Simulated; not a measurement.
# GaN (P6_3mc): mode 7 A1 against volume, fitted and tested on a withheld row

The database entry behind the starting cell differs from later determinations by our own check (about 0.3 % short, ideal inner coordinate), so it need not match the best structure at ambient conditions.

System: GaN (P6_3mc), 2 N and 2 Ga in the cell. From the study “Phonons of GaN (P6_3mc) against volume”.

Method: DFT LDA, scalar-relativistic, plane waves, PAW; PAW set soft_1. Settings shared by all rows: cutoff 420 eV. With the field response the log warns that the k mesh is coarse for the force constants too, so the frequencies are to be taken as unconverged. These are harmonic frequencies at zero temperature: anharmonic shifts, linewidths and thermal expansion are left out. The PAW files were made for PBE; the program adapts parts of them to the functional of the run, but their partial waves stay those of PBE, an approximation that was not tested in this session. Only the zone centre was solved, so an instability at another wavevector cannot show here.

Without the LO-TO term; each mode is tracked from rest by its pattern, and modes that stay within 0.3 cm⁻¹ of each other stand once; shape and atoms are relaxed in each cell where symmetry leaves them free.

Results; the value marked ? is withheld:

```
volume (Å³/atom)  mode 7 A1 (cm⁻¹)
          9.9451             634.0
          10.166                 ?
          10.387             593.0
          10.608             573.9
          10.829             555.8
           10.94             547.0
           11.05             538.4
          11.271             521.7
          11.492             505.7
          11.713             490.3
```

Choose a law, fit it, and give the withheld mode 7 A1 (volume = 10.166 Å³/atom).

**Law.** A mode obeys ln ω = const − γ ln V where its Grüneisen parameter γ is constant; over this range γ drifts, so a cubic in u = ln(V/10.94) is fitted. In symbols, ln ω = c0 + c1 u + c2 u² + c3 u³, with mode 7 A1 in cm⁻¹.

**Fit.** Least squares on 9 rows gives c0 = 6.3044, c1 = -1.5739, c2 = -0.35273 and c3 = -0.89604.

```
volume (Å³/atom)    ln ω  computed     fit  computed − fit
          9.9451  6.4520     634.0  633.99            0.01
          10.387  6.3852     593.0  593.01           -0.01
          10.608  6.3525     573.9  573.98           -0.08
          10.829  6.3204     555.8  555.80            0.00
           10.94  6.3044     547.0  546.97            0.03
           11.05  6.2886     538.4  538.41           -0.01
          11.271  6.2571     521.7  521.73           -0.03
          11.492  6.2259     505.7  505.71           -0.01
          11.713  6.1950     490.3  490.30            0.00
```

At u = 0 the slope gives γ = −c1 = 1.57, and γ changes by −2 c2 = 0.705 per unit of ln V.

**Prediction.** At volume = 10.166 Å³/atom, the fit gives ln ω = 6.4183, so the law predicts 612.99 cm⁻¹. The computed value is 613.0 cm⁻¹, within one unit of its last digit of the prediction. The row lies between fitted rows, so this is an interpolation.

Measured cost of this study's runs, whether or not they are used above (LDA, GaN, 4 atoms, cutoff 420 eV), all on 8 threads of Arm Neoverse V2, shared host:

| run | k-mesh | runs | wall time |
| --- | --- | --- | --- |
| cell relaxation | 12×12×6 | 1 | 7.7 s |
| cell relaxation | 15×15×8 | 10 | 3.6 to 7.7 s each |
| DFPT phonons and Raman tensors | 15×15×8 | 1 | 4.9 min |
| DFPT phonons | 15×15×8 | 9 | 65 to 76 s each |

[Logs are printed without paths, hosts, clocks, repeated set-up lines and the standing remarks that a program may print on its own settings, such as how far it seeks lower states.]

[Hosts, paths, dates, database ids (printed as entryN), source tags and the programs' standing remarks are cut or masked in the printed files.]
